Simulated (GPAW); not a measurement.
Two runs for the O K edge of atom 3 in MgO (P6_3mc). Run A: GPAW, LDA, full core hole (charged cell), 12-atom cell with 5.7 Å between holes, 5×5×5 k points, dipole transitions, Gaussian full width 0.9 eV up to 4 eV, rising linearly to 3.5 eV at 25 eV. Run B differs in one choice.

Energy from the lowest empty level; intensity scaled to a mean of 1 over the first 20 eV:

```tsv
E (eV)	A	B
-2.0	0.00	0.00
-1.0	0.00	0.00
0.0	0.01	0.01
1.0	0.07	0.07
2.0	0.27	0.28
3.0	1.05	1.15
4.0	2.87	3.10
5.0	1.18	1.08
6.0	1.14	0.98
7.0	1.84	1.88
8.0	1.16	1.24
9.0	1.34	1.16
10.0	1.50	1.69
11.0	0.96	1.22
12.0	0.61	0.70
13.0	0.41	0.46
14.0	0.41	0.38
15.0	0.58	0.51
16.0	0.71	0.66
17.0	0.81	0.76
18.0	0.98	0.87
19.0	1.31	1.12
20.0	1.59	1.48
21.0	1.58	1.66
22.0	1.42	1.58
23.0	1.22	1.41
24.0	1.04	1.22
25.0	0.91	1.04
26.0	0.87	0.92
27.0	0.92	0.91
28.0	0.94	0.96
29.0	0.86	0.98
30.0	0.70	0.89
31.0	0.57	0.73
```

Question: What was changed?
a) the size of the supercell
b) the volume of the cell
c) the k mesh of the spectrum
d) the broadening

(b): run B changes the volume scale from 1 to 0.94. Against the first run the r.m.s. difference is 10 %. The highest intensity below 16 eV goes from 4.1 eV (2.90) to 4.0 eV (3.10). Other settings could leave a like mark; this is the one that was changed.

Run times and hardware (GPAW, LDA, MgO, cutoff 500 eV), all on 4 MPI ranks of AMD EPYC 9B14 (Zen 4), shared host:

| run | atoms | k-mesh | spectrum's k-mesh | empty bands | core hole | wall time |
| --- | --- | --- | --- | --- | --- | --- |
| SCF | 4 | 9×9×5 | – | – | – | 11 s |
| core-level spectrum | 12 | 4×4×4 | 5×5×5 | 87 | FCH | 1.7 min |
| core-level spectrum | 12 | 4×4×4 | 5×5×5 | 82 | FCH | 1.7 min |

[Banner, clock and machine lines of the logs are left out without a mark of their own.]

[Logs are printed without paths, hosts, clocks, repeated set-up lines and the standing remarks that a program may print on its own settings, such as how far it seeks lower states.]

[Hosts, paths, dates, database ids (printed as entryN), source tags and the programs' standing remarks are cut or masked in the printed files.]

[Lists of maxima count a maximum above −3 eV only where it reaches 4 % of the highest in the window and stands out from its surroundings by 2 % of it (1.5 % where it reaches 55 %); shoulders and weaker maxima are passed over, and of the rest the first, up to two pre-edge ones and the few strongest are named.]
